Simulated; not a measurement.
**Quasiparticle gap of CsGeBr3 (R3m)**

Aim: the quasiparticle gap of CsGeBr3 (R3m), starting from PBE.

Method: PBE, then G0W0 on it, plane waves, PAW.

## Step 1: Set-up

It takes space group R3m (No. 160, trigonal). Conventional cell: a = 7.939 Å, b = 7.939 Å, c = 10.005 Å, α = 90.00°, β = 90.00°, γ = 120.00°. Nearest to Cs lie 12 Br at 3.97 to 4.09 Å. Nearest to Ge lie 6 Br at 2.55 to 3.14 Å. Nearest to Br lie 2 Ge at 2.55 to 3.14 Å and 4 Cs at 3.97 to 4.09 Å. Farther neighbours and most contacts between anions are not listed.

The cell and positions are those that the Materials Project relaxed with its own functionals (PBE, PBE+U or r2SCAN), kept fixed. At the settings of the band run the largest force is still 0.17 eV/Å. Spin-orbit coupling is left out unless a step names it. The default PAW set here is soft_2. Its files were made with PBE.

## Step 2: Bands along the symmetry lines

Levels along a band path and on the mesh show where this functional puts the band edges.

This step: DFT, PBE, plane waves, PAW.

The input, input.yaml:

```yaml
crystal:
  lattice:
    - [3.9692828316, 2.2916665113, 3.3349688208]
    - [-3.9692828316, 2.2916665113, 3.3349688208]
    - [0.0, -4.5833330226, 3.3349688208]
  atoms:
    - { symbol: Cs, position: [0.00130404, 0.00130404, 0.00130404] }
    - { symbol: Ge, position: [0.47708291, 0.47708291, 0.47708291] }
    - { symbol: Br, position: [0.02866813, 0.50547246, 0.50547246] }
    - { symbol: Br, position: [0.50547246, 0.50547246, 0.02866813] }
    - { symbol: Br, position: [0.50547246, 0.02866813, 0.50547246] }
kpoints:
  mp_grid: { grid: [4, 4, 4] }
  band_path:
    path:
      - [[0.0, 0.0, 0.0], [0.5, 0.5, 0.5], [0.5185381912776, 0.4814618087224, 0.5]]
      - [[0.5000000000017, -0.481461808723, 0.4814618087213], [0.5000000000003, -8.921471206629e-13, 6.37240267667e-13], [0.0, 0.0, 0.0], [0.4907309043624, -0.4907309043624, 9.217444568505e-18]]
      - [[0.5092690956397, -2.832727177203e-13, 0.4907309043606], [0.5000000000009, -2.548597625659e-13, 0.4999999999994], [0.0, 0.0, 0.0]]
    npoints: 10
hamiltonian:
  xc: pbe
scf:
  occupations: { method: fermi_dirac, width: 0.02 }
  n_extra_bands: 5
output:
  forces: true
  stress: true
  eigenvalues: true
  write_density: true
  write_potential: true
  elf: true
  volumetric_format: npy
```

Run with:

```bash
> dft run input.yaml --threads 3 --pin off --max-ram 64512MiB --backend cuda --events-out ev --progress --plain --runs-dir out --devices 1 --max-vram 24GiB  # rebuilt from the run's record
```

Numbers of over 12 decimals in the logs are rounded to 6 here.

Output:

```text
scf.n_extra_bands = 5 over 22 filled bands (N_el = 44.0): the run solves 27 bands
GPUs: using 1 of 1 available (devices: 1).
Engine: dft, x86_64-unknown-linux-gnu
Pseudopotentials: kind: paw
Pseudopotential: Cs, paw, valence charge 9, recommended cutoff 420 eV (normal), Cs.paw
Pseudopotential: Ge, paw, valence charge 14, recommended cutoff 420 eV (normal), Ge.paw
Pseudopotential: Br, paw, valence charge 7, recommended cutoff 420 eV (normal), Br.paw
Functional definition: PBE
  parameter kappa = 0.804
  parameter beta = 0.066725
  exchange = pbe_x(kappa = kappa, mu = beta*pi^2/3)
  correlation = pbe_c(beta = beta)
device memory: the entry about to start is reckoned to put 1.5 GiB on a device that reports 76.8 GiB free (of which the cap on the GPU budget leaves the run 24.0 GiB)
GPU FFT provider: cuFFT
GPU libraries: cuBLAS 13.8.2, cuFFT 12.4.0, cuSOLVER 12.3.4
Crystal: 5 atoms, lattice volume = 182.015 Å³
Basis set: ecut = 420 eV, 3569 PW (Γ), exchange–correlation on 80×80×80 points (8 copies of the dense FFT grid, shifted against one another)
Bands: 27, of which v1, the nominal top of the filled ones, is band 22 counted from 1 (21 counted from 0)
Symmetry: 6 space group operations
Space group: R3m (ITA 160), of the structure as read, at distance tolerance 5.7e-5 Å
k-points: 13 of 64 (time reversal used)
Non-local potential: Cs, projectors of the file, l = 0: 3, l = 1: 2, l = 2: 2, l = 3: 2
Non-local potential: Ge, projectors of the file, l = 0: 2, l = 1: 2, l = 2: 3, l = 3: 1
Non-local potential: Br, projectors of the file, l = 0: 2, l = 1: 2, l = 2: 2
PAW form: soft (Blöchl's): semilocal exchange-correlation on the pseudo side does not see the compensation charge
PAW one-centre angular grid: Cs, 194 points (default); XC on 64 Gauss nodes
PAW one-centre angular grid: Ge, 590 points (default); XC on 64 Gauss nodes
PAW one-centre angular grid: Br, 110 points (default); XC on 64 Gauss nodes
Initial density: superposition of atomic densities (neutral atoms: chi_scale 0, normalization atom), corrected by the library's trained network
Initial wavefunctions: pseudopotential atomic-orbital guess
GPU buffer pool allocated for 64000 grid points (all kernels)
GPU transforms: local potential and band sums: pruned to the plane-wave sphere, on 40×40×40
Functional: x = pbe(κ = 0.804, μ = 0.219515), c = pbe(β = 0.066725)
SCF iter   1: F=—  HF=-18320.940757 eV  |F-HF|=—  |Δ(HF+E_count)|=         —  Δρ=1.07e-3  dr2=2.96e-3  ethr=1.77e-3  ⟨swp⟩=9.1  Hψ=1920  notcnv=0
preconditioner: auto → Resta (q_TF=auto, 2.153 Å⁻¹)  ε∞=3.3  [insulator: Δε(μ)=1.226 eV  Ē_g=10.362 eV  σ=0.020 eV  W_gap=1.00  n_scr=26 (ndim 8)  ℏωp=15.6 eV  f_vac=0.040  D(μ)=0.00/eV (n_scr^D=0)  ε∞_Penn≈3.3]
SCF iter   2: F=—  HF=-18320.941113 eV  |F-HF|=—  |Δ(HF+E_count)|=   3.56e-4  Δρ=5.04e-4  dr2=3.51e-4  ethr=6.74e-6  ⟨swp⟩=3.8  Hψ=1006  notcnv=0  defer=13
SCF iter   3: F=—  HF=-18320.941212 eV  |F-HF|=—  |Δ(HF+E_count)|=   9.90e-5  Δρ=1.58e-4  dr2=3.26e-5  ethr=7.98e-7  ⟨swp⟩=2.5  Hψ=585  notcnv=0  defer=13
SCF iter   4: F=—  HF=-18320.941216 eV  |F-HF|=—  |Δ(HF+E_count)|=   4.01e-6  Δρ=3.59e-5  dr2=2.52e-6  ethr=7.42e-8  ⟨swp⟩=2.0  Hψ=624  notcnv=0  defer=13
SCF iter   5: F=—  HF=-18320.941218 eV  |F-HF|=—  |Δ(HF+E_count)|=   1.98e-6  Δρ=1.43e-5  dr2=4.60e-7  ethr=5.72e-9  ⟨swp⟩=2.0  Hψ=618  notcnv=0  defer=13
SCF iter   6: F=-18320.941218 eV  HF=-18320.941218 eV  |F-HF|=3.09e-8  |Δ(HF+E_count)|=   3.67e-7  Δρ=3.45e-6  dr2=2.38e-8  ethr=2.27e-10  ⟨swp⟩=15.2  Hψ=3335  notcnv=0
SCF 1 converged in 6 iterations: F = -18320.941218 eV  dr2 = 2.38e-8
  greatest PAW one-centre occupation: 0.998 electrons in one spin orbital (limit 2), on the Ge atom at site 1 (counted from 0), in its partial waves of l = 2
device memory: the entry about to start is reckoned to put 4.2 GiB on a device that reports 72.0 GiB free (of which the cap on the GPU budget leaves the run 24.0 GiB)
NSCF: frozen V_eff on 73 k-points, pencils in batches of 32, up to order 120
SCF converged after 6 iterations
Free energy (F): -18320.941218 eV
Harris-Foulkes:  -18320.941218 eV  (|F-HF|=3.09e-8)
Internal energy: -18320.941218 eV  (E = F + TS)
E sigma→0 (E₀):  -18320.941218 eV
Fermi energy:    4.626920 eV
--- Per-component energies (eV) ---
  E_band       = -321.967390
  E_kinetic    = 651.013092
  E_local      = -4109.472048  (includes V_loc(G=0)·N_el)
  E_nonlocal   = 654.228316
  E_hartree    = 1670.035511
  E_xc         = -1042.898186
  E_vxc        = -500.743628  (∫ρ·V_xc dr)
  E_paw        = -13820.436472  (= ΣΔE_a)
  E_vpaw       = -357.062856  (= ΣTr[D̂ρ^β])
  E_aug_tail   = 0.000284  (compensation charges beyond the density's cutoff)
  E_ewald      = -2323.411715
  E_smearing   = -0.000000  (= −TS)
  E_closure    = 0.000000  (closes the sum)
  Σ components = -18320.941218   (vs F -18320.941218, Δ=0.00e0)
--- Forces (eV/Å), atoms counted from 1 ---
  atom   1  Cs    -0.00000000     0.00000000    -0.00254220
  atom   2  Ge     0.00000000    -0.00000000     0.16995860
  atom   3  Br    -0.09123699    -0.05267570    -0.05579937
  atom   4  Br    -0.00000000     0.10535141    -0.05579937
  atom   5  Br     0.09123699    -0.05267570    -0.05579937
  max |Σ_I F_I| component: 1.83e-5 eV/Å
--- Stress (GPa, compression-positive) ---
        0.967873       0.000000       0.000000
        0.000000       0.967873       0.000000
        0.000000       0.000000       0.975134
  P = ⅓ Tr σ = 0.9703 GPa (9.703 kbar)
--- Band table (eV; the first three rows and the last of 13) ---
  k-point 0: bands = [... 18 lower, 1.6646, 1.7952, 1.7952, 1.8502, 7.0819, 7.9391, 7.9391, 8.1683, ... 1 higher]
  k-point 1: bands = [... 18 lower, 1.6043, 1.6057, 1.7252, 1.9649, 7.6248, 7.7559, 8.3704, 8.4190, ... 1 higher]
  k-point 2: bands = [... 18 lower, 1.5365, 1.5388, 1.6598, 2.4388, 6.1924, 8.5539, 8.6794, 8.9903, ... 1 higher]
  k-point 12: bands = [... 18 lower, 2.1484, 2.1484, 2.1643, 4.0210, 5.2329, 5.4342, 5.4342, 8.5895, ... 1 higher]
```

The job ended after 11 s (1 × NVIDIA H100 80GB HBM3 (shared by 3 runs) with 3 threads of AMD EPYC 7R13 (Zen 3), shared host; peak memory 1 GiB; 4.3 s of CPU time).

Reading the cycles: dr2 is the Hartree energy of the density residual (eV), the measure of convergence; HF is the Harris–Foulkes estimate of the energy, which meets the free energy F at convergence.

This step gave:

* pressure: 0.9703 GPa
* filled bands: 22
* gap: 1.212 eV
* valence top at: T
* conduction bottom at: T
* least direct gap: 1.212 eV

Over mesh and path the gap is 1.212 eV, direct, at k = (0.500, 0.500, 0.500).

The electronic bands at the labelled points (eV, zero at the top of the highest nominally filled band):

| point | band 19 | band 20 | band 21 | band 22 | band 23 | band 24 | band 25 | band 26 |
| --- | --- | --- | --- | --- | --- | --- | --- | --- |
| Γ | -2.36 | -2.23 | -2.23 | -2.17 | 3.06 | 3.92 | 3.92 | 4.15 |
| halfway | -2.15 | -2.15 | -2.12 | -1.85 | 3.26 | 3.28 | 3.28 | 4.41 |
| T | -1.87 | -1.87 | -1.86 | 0.00 | 1.21 | 1.41 | 1.41 | 4.57 |
| halfway | -1.87 | -1.87 | -1.86 | 0.00 | 1.21 | 1.42 | 1.42 | 4.57 |
| H2 | -1.88 | -1.88 | -1.86 | -0.02 | 1.22 | 1.42 | 1.44 | 4.57 |
| jump to H0 | -1.88 | -1.88 | -1.86 | -0.02 | 1.22 | 1.42 | 1.44 | 4.57 |
| halfway | -2.31 | -2.23 | -2.07 | -1.17 | 1.81 | 3.18 | 3.47 | 4.85 |
| L | -2.48 | -2.48 | -2.36 | -1.58 | 2.17 | 4.53 | 4.66 | 4.97 |
| halfway | -2.42 | -2.42 | -2.30 | -2.06 | 3.60 | 3.73 | 4.35 | 4.40 |
| Γ | -2.36 | -2.23 | -2.23 | -2.17 | 3.06 | 3.92 | 3.92 | 4.15 |
| halfway | -2.52 | -2.38 | -2.27 | -1.85 | 3.37 | 3.72 | 4.22 | 4.63 |
| S0 | -2.58 | -2.54 | -1.88 | -0.77 | 1.71 | 1.89 | 4.65 | 5.21 |
| jump to S2 | -2.58 | -2.54 | -1.88 | -0.77 | 1.71 | 1.89 | 4.65 | 5.21 |
| halfway | -2.58 | -2.54 | -1.88 | -0.77 | 1.71 | 1.88 | 4.65 | 5.21 |
| F | -2.58 | -2.54 | -1.88 | -0.77 | 1.71 | 1.88 | 4.65 | 5.21 |
| halfway | -2.48 | -2.37 | -2.13 | -1.93 | 3.42 | 3.49 | 4.19 | 4.65 |
| Γ | -2.36 | -2.23 | -2.23 | -2.17 | 3.06 | 3.92 | 3.92 | 4.15 |

ELF in the ac plane of the conventional cell at fractional y = 0.000, with atoms of Cs and Ge and Br within 0.2 Å of it. It is the smooth field of the valence electrons, not physical close to the nuclei.

Values, 13 rows by 16 columns, each cell a mean:
```
0.51 0.83 0.75 0.17 0.10 0.62 0.85 0.70 0.62 0.85 0.74 0.24 0.06 0.59 0.87 0.61
0.72 0.57 0.24 0.03 0.03 0.14 0.38 0.57 0.60 0.46 0.21 0.05 0.02 0.14 0.48 0.70
0.06 0.04 0.13 0.35 0.41 0.24 0.08 0.04 0.04 0.05 0.17 0.37 0.40 0.20 0.05 0.05
0.01 0.08 0.42 0.73 0.80 0.70 0.35 0.05 0.02 0.21 0.62 0.79 0.77 0.55 0.16 0.02
0.22 0.12 0.27 0.62 0.77 0.72 0.39 0.05 0.02 0.24 0.65 0.77 0.70 0.39 0.13 0.19
0.56 0.50 0.23 0.17 0.29 0.28 0.13 0.02 0.01 0.08 0.24 0.31 0.22 0.17 0.42 0.56
0.12 0.36 0.34 0.15 0.13 0.10 0.04 0.01 0.00 0.02 0.08 0.13 0.13 0.26 0.41 0.16
0.21 0.31 0.40 0.56 0.66 0.60 0.28 0.03 0.01 0.16 0.52 0.67 0.61 0.45 0.34 0.24
0.14 0.24 0.56 0.78 0.83 0.75 0.36 0.04 0.02 0.21 0.66 0.82 0.81 0.65 0.33 0.16
0.03 0.12 0.42 0.67 0.68 0.48 0.14 0.02 0.01 0.07 0.36 0.64 0.69 0.53 0.20 0.04
0.16 0.09 0.06 0.14 0.13 0.06 0.14 0.27 0.29 0.19 0.07 0.10 0.15 0.08 0.06 0.14
0.82 0.74 0.41 0.05 0.06 0.43 0.73 0.81 0.80 0.78 0.56 0.15 0.02 0.26 0.66 0.81
0.31 0.79 0.80 0.20 0.15 0.73 0.87 0.36 0.19 0.78 0.82 0.34 0.07 0.64 0.86 0.45
```
Columns run along a (7.9 Å), rows up along c (10.0 Å), edges of the conventional cell, whose origin can differ from the input's. Atoms in or near the plane, at fractional coordinates: Cs at (0.00, 0.00), Ge at (0.00, 0.48), Br at (0.49, 0.01).

Valence density in the ac plane of the conventional cell at fractional y = 0.000, with atoms of Cs and Ge and Br within 0.2 Å of it. It is the smooth field of the valence electrons, not physical close to the nuclei.

Values in e/Å³, 13 rows by 16 columns, each cell a mean:
```
 1  1  0  0  0  0  1  1  1  1  0  0  0  0  1  1
 0  0  0  0  0  0  0  0  0  0  0  0  0  0  0  0
 0  0  0  0  0  0  0  0  0  0  0  0  0  0  0  0
 0  0  0  0  0  0  0  0  0  0  0  0  0  0  0  0
 0  0  0  0  0  0  0  0  0  0  0  0  0  0  0  0
 1  0  0  0  0  0  0  0  0  0  0  0  0  0  0  1
22  2  0  0  0  0  0  0  0  0  0  0  0  0  1 13
 4  1  0  0  0  0  0  0  0  0  0  0  0  0  0  3
 0  0  0  0  0  0  0  0  0  0  0  0  0  0  0  0
 0  0  0  0  0  0  0  0  0  0  0  0  0  0  0  0
 0  0  0  0  0  0  0  0  0  0  0  0  0  0  0  0
 1  0  0  0  0  0  0  1  1  0  0  0  0  0  0  1
 1  1  0  0  0  0  1  1  1  1  0  0  0  0  1  1
```
Columns run along a (7.9 Å), rows up along c (10.0 Å), edges of the conventional cell, whose origin can differ from the input's. Atoms in or near the plane, at fractional coordinates: Cs at (0.00, 0.00), Ge at (0.00, 0.48), Br at (0.49, 0.01).

## Step 3: One-shot GW

G0W0 replaces the xc potential by a self-energy built once from the orbitals of the start. Levels are corrected in the window of bands that the input names, at points of the mesh.

This step: G0W0 on PBE, plane waves, PAW.

input.yaml, the sections that differ from step 2:

```yaml
kpoints:
  mp_grid: { grid: [4, 4, 4] }
scf:
  occupations: { method: fixed }
gw:
  n_empty_bands: 998
  ecut_chi: 180.0
  qp_bands: [v2, c2]
  qp_kpoints: band_edges
  screening: { model: contour_deformation }
# crystal, hamiltonian: as in step 2
# output: removed
```

Output:

```text
GPUs: using 1 of 1 available (devices: 1).
[...]
GPU FFT provider: cuFFT
GPU libraries: cuBLAS 13.8.2, cuFFT 12.4.0, cuSOLVER 12.3.4
Crystal: 5 atoms, lattice volume = 182.015 Å³
Basis set: ecut = 420 eV, 3569 PW (Γ)
Bands: 27, of which v1, the nominal top of the filled ones, is band 22 counted from 1 (21 counted from 0)
Symmetry: 6 space group operations
[...]
k-points: 13 of 64 (time reversal used)
[...]
GPU buffer pool allocated for 64000 grid points (all kernels)
[...]
SCF iter   1: F=—  HF=-18320.941313 eV  |F-HF|=—  |Δ(HF+E_count)|=         —  Δρ=1.08e-3  dr2=2.93e-3  ethr=1.77e-3  ⟨swp⟩=5.8  Hψ=1457  notcnv=0  defer=34
[...]
SCF iter   6: F=-18320.941530 eV  HF=-18320.941530 eV  |F-HF|=2.96e-8  |Δ(HF+E_count)|=   3.19e-7  Δρ=3.60e-6  dr2=2.65e-8  ethr=2.27e-10  ⟨swp⟩=11.4  Hψ=1633  notcnv=0
SCF 1 converged in 6 iterations: F = -18320.941530 eV  dr2 = 2.65e-8
[...]
NSCF: frozen V_eff on 13 k-points, pencils in batches of 32, up to order 108
the band table was solved once the SCF had ended and its energy, with any forces and stress, was formed, with the checks that follow a solve (1646 applications of the Hamiltonian). They found nothing against the state; the energy, forces and stress were not computed again (output.eigenvalues in the input reference)
[...]
NSCF: frozen V_eff on 13 k-points
G₀W₀ screening: q 1/13
[... further progress lines ...]
[...]
SCF converged after 6 iterations
Free energy (F): -18320.941530 eV
[...]
Internal energy: -18320.941530 eV  (E = F + TS)
E sigma→0 (E₀):  -18320.941530 eV
Fermi energy:    4.020976 eV
[...]
--- Band table (eV; the first three rows and the last of 13) ---
  k-point 0: bands = [... 18 lower, 1.6646, 1.7952, 1.7952, 1.8502, 7.0819, 7.9392, 7.9392, 8.1683, ... 1 higher]
  k-point 1: bands = [... 18 lower, 1.6043, 1.6057, 1.7252, 1.9649, 7.6248, 7.7559, 8.3704, 8.4190, ... 1 higher]
  k-point 2: bands = [... 18 lower, 1.5365, 1.5388, 1.6598, 2.4388, 6.1924, 8.5539, 8.6794, 8.9903, ... 1 higher]
  k-point 12: bands = [... 18 lower, 2.1484, 2.1484, 2.1643, 4.0210, 5.2329, 5.4342, 5.4342, 8.5895, ... 1 higher]
--- G₀W₀: contour deformation, 7 samples at zero and on the imaginary axis and 2 off it, 64 q-points, 998 empty bands' worth ---
  eigenvalues of the whole cell's RPA ε∞ on this k-mesh (on a slab, of 1 + 4πα/V) = 5.7690, 5.7690, 6.0581; static W/v taken at q = 0 is 0.170528
  gw.qp_kpoints: band_edges: 4 of 13 stored k-points solved, in 1 pass; an edge of the gap read off the rows below is read off those points alone
    valence top: of the k-points left out ik 11 came nearest to being solved in a further pass, in band 22 (counted from 1, as in the quasiparticle table): it holds the edge there only if its correction is more favourable than any solved in that band by at least 1.138 eV; those differ by 0.338 eV
    conduction bottom: of the k-points left out ik 8 came nearest to being solved in a further pass, in band 23 (counted from 1, as in the quasiparticle table): it holds the edge there only if its correction is more favourable than any solved in that band by at least 0.512 eV; those differ by 0.074 eV
  `?` marks the rows in doubt; gw_qp.tsv's column doubts and the gw_qp event give each row's grounds
    ik  band        ε_KS         Σx   Σc(E_QP)       V_xc       Z   E_QP_lin       E_QP  E_QP is
     0    21      1.7952   -19.4744     2.5548   -15.7470  0.7335     0.5086     0.6226  root ?
     0    22      1.8502   -19.2747     2.5070   -15.6193  0.7304     0.6033     0.7018  root
     0    23      7.0819    -4.1310    -3.4648    -7.7854  0.8114     7.2723     7.2715  root
     0    24      7.9392    -3.6413    -3.4424    -7.3663  0.8102     8.2238     8.2217  root
     6    21      2.1440   -19.6976     2.5109   -15.9381  0.7362     0.8322     0.8954  root ?
     6    22      3.2522   -18.0832     0.9819   -16.2295  0.7506     2.3523     2.3804  root
     6    23      5.7290    -8.8016    -3.6452   -12.7109  0.7647     5.9948     5.9930  root
     6    24      5.9021    -8.6910    -3.6731   -12.6258  0.7621     6.1656     6.1638  root
    10    21      2.1520   -19.7215     2.5092   -15.9634  0.7362     0.8403     0.9031  root ?
    10    22      3.4368   -17.6966     0.7886   -16.0720  0.7528     2.5767     2.6009  root
    10    23      5.5208    -8.7183    -3.5735   -12.5446  0.7675     5.7752     5.7736  root
    10    24      5.6766    -8.5176    -3.5924   -12.3576  0.7656     5.9257     5.9241  root
    12    21      2.1643   -19.7570     2.5088   -15.9931  0.7364     0.8492     0.9091  root ?
    12    22      4.0210   -17.9240     0.5364   -16.5773  0.7568     3.1901     3.2108  root
    12    23      5.2329    -8.4956    -3.5148   -12.2568  0.7712     5.4808     5.4794  root
    12    24      5.4342    -8.1714    -3.5338   -11.9441  0.7694     5.6746     5.6732  root
```

Wall time 59 s (1 × NVIDIA H100 80GB HBM3 (shared by 3 runs) with 3 threads); peak memory 4.2 GiB; 1.7 min of CPU time.

This step gave:

```yaml
bands_summed: 1020
rpa_eps_infinity_on_this_mesh_eigenvalues: 5.769, 5.769, 6.058
plane_waves_in_the_screening_matrix: 1009
q_points_in_the_mesh: 64
g0w0_gap_over_the_corrected_points: 2.269 eV
k_of_the_valence_top: -0.5, -0.5, -0.5
k_of_the_conduction_bottom: -0.5, -0.5, -0.5
starting_gap_on_the_mesh: 1.212 eV
z_at_the_valence_top: 0.7568
z_at_the_conduction_bottom: 0.7712
least_direct_g0w0_gap_over_the_corrected_points: 2.269 eV
```

Over 4 of 13 irreducible mesh points the G0W0 gap is 2.269 eV, direct, at k = (-0.500, -0.500, -0.500). The PBE gap of this run on the mesh is 1.212 eV. The two states that bound the G0W0 gap lie that far apart at the start, so the correction of the gap is 2.269 − 1.212 = +1.057 eV. The program marks 4 of the 16 corrected levels as in doubt (energies apart, Σc rises), neither edge state among them.

Labels follow the order of the start: v1 is the top filled band, c1 the lowest empty one; levels that stay degenerate share a row, the window can cut a multiplet, doubted levels are not marked in this list, bands outside the window were not corrected, and the list may be a part of the corrected levels. The levels before and after the correction (eV, zero at the valence-band top of each column):

|  | conduction bottom | valence top |
| --- | --- | --- |
| Kohn-Sham | 1.21 | 0.00 |
| G0W0 | 2.27 | 0.00 |

|  | level | occupation | energy (eV) |
| --- | --- | --- | --- |
| Kohn-Sham | (-0.5 -0.5 -0.5) v2 | 2 | -1.857 |
| Kohn-Sham | (-0.5 -0.5 -0.5) v1 | 2 | 0.000 |
| Kohn-Sham | (-0.5 -0.5 -0.5) c1 | 0 | 1.212 |
| Kohn-Sham | (-0.5 -0.5 -0.5) c2 | 0 | 1.413 |
| G0W0 | (-0.5 -0.5 -0.5) v2 | 2 | -2.302 |
| G0W0 | (-0.5 -0.5 -0.5) v1 | 2 | 0.000 |
| G0W0 | (-0.5 -0.5 -0.5) c1 | 0 | 2.269 |
| G0W0 | (-0.5 -0.5 -0.5) c2 | 0 | 2.462 |

The parts of the quasiparticle energy for the two states that bound the G0W0 gap, in eV on the run's own scale (QP = start + Σx + Σc − Vxc, with Σc at the quasiparticle energy):

| edge | k | band | start | Σx | Σc | Vxc | Z | QP |
| --- | --- | --- | --- | --- | --- | --- | --- | --- |
| valence top | (-0.500, -0.500, -0.500) | 22 | 4.021 | −17.924 | 0.536 | −16.577 | 0.757 | 3.211 |
| conduction bottom | (-0.500, -0.500, -0.500) | 23 | 5.233 | −8.496 | −3.515 | −12.257 | 0.771 | 5.479 |

(Part 1 of 2 ends here.)

[Paths, hosts, dates, memory and timing lines, banners, echoed tables and standing remarks are left out of the program output.]

[Logs are printed without paths, hosts, clocks, repeated set-up lines and the standing remarks that a program may print on its own settings, such as how far it seeks lower states.]

[Runs of the session that timed out or met a known fault of the program may be left out.]

[Cells called generated may have been cut or substituted from an entry of the Crystallography Open Database or the Materials Project.]

[Hosts, paths, dates, database ids (printed as entryN), source tags and the programs' standing remarks are cut or masked in the printed files.]

[Where an RPA ε∞ is given, it is that of the G0W0 mesh and is not shown converged in it. Names of k-points follow the symmetry that the program found, which can be lower than the space group named. Band edges on a path are those of the sampled points; other points can move an edge, and change direct to indirect where valleys lie close.]

[Hybrid gaps are those of their k-mesh and are not shown converged in it.]
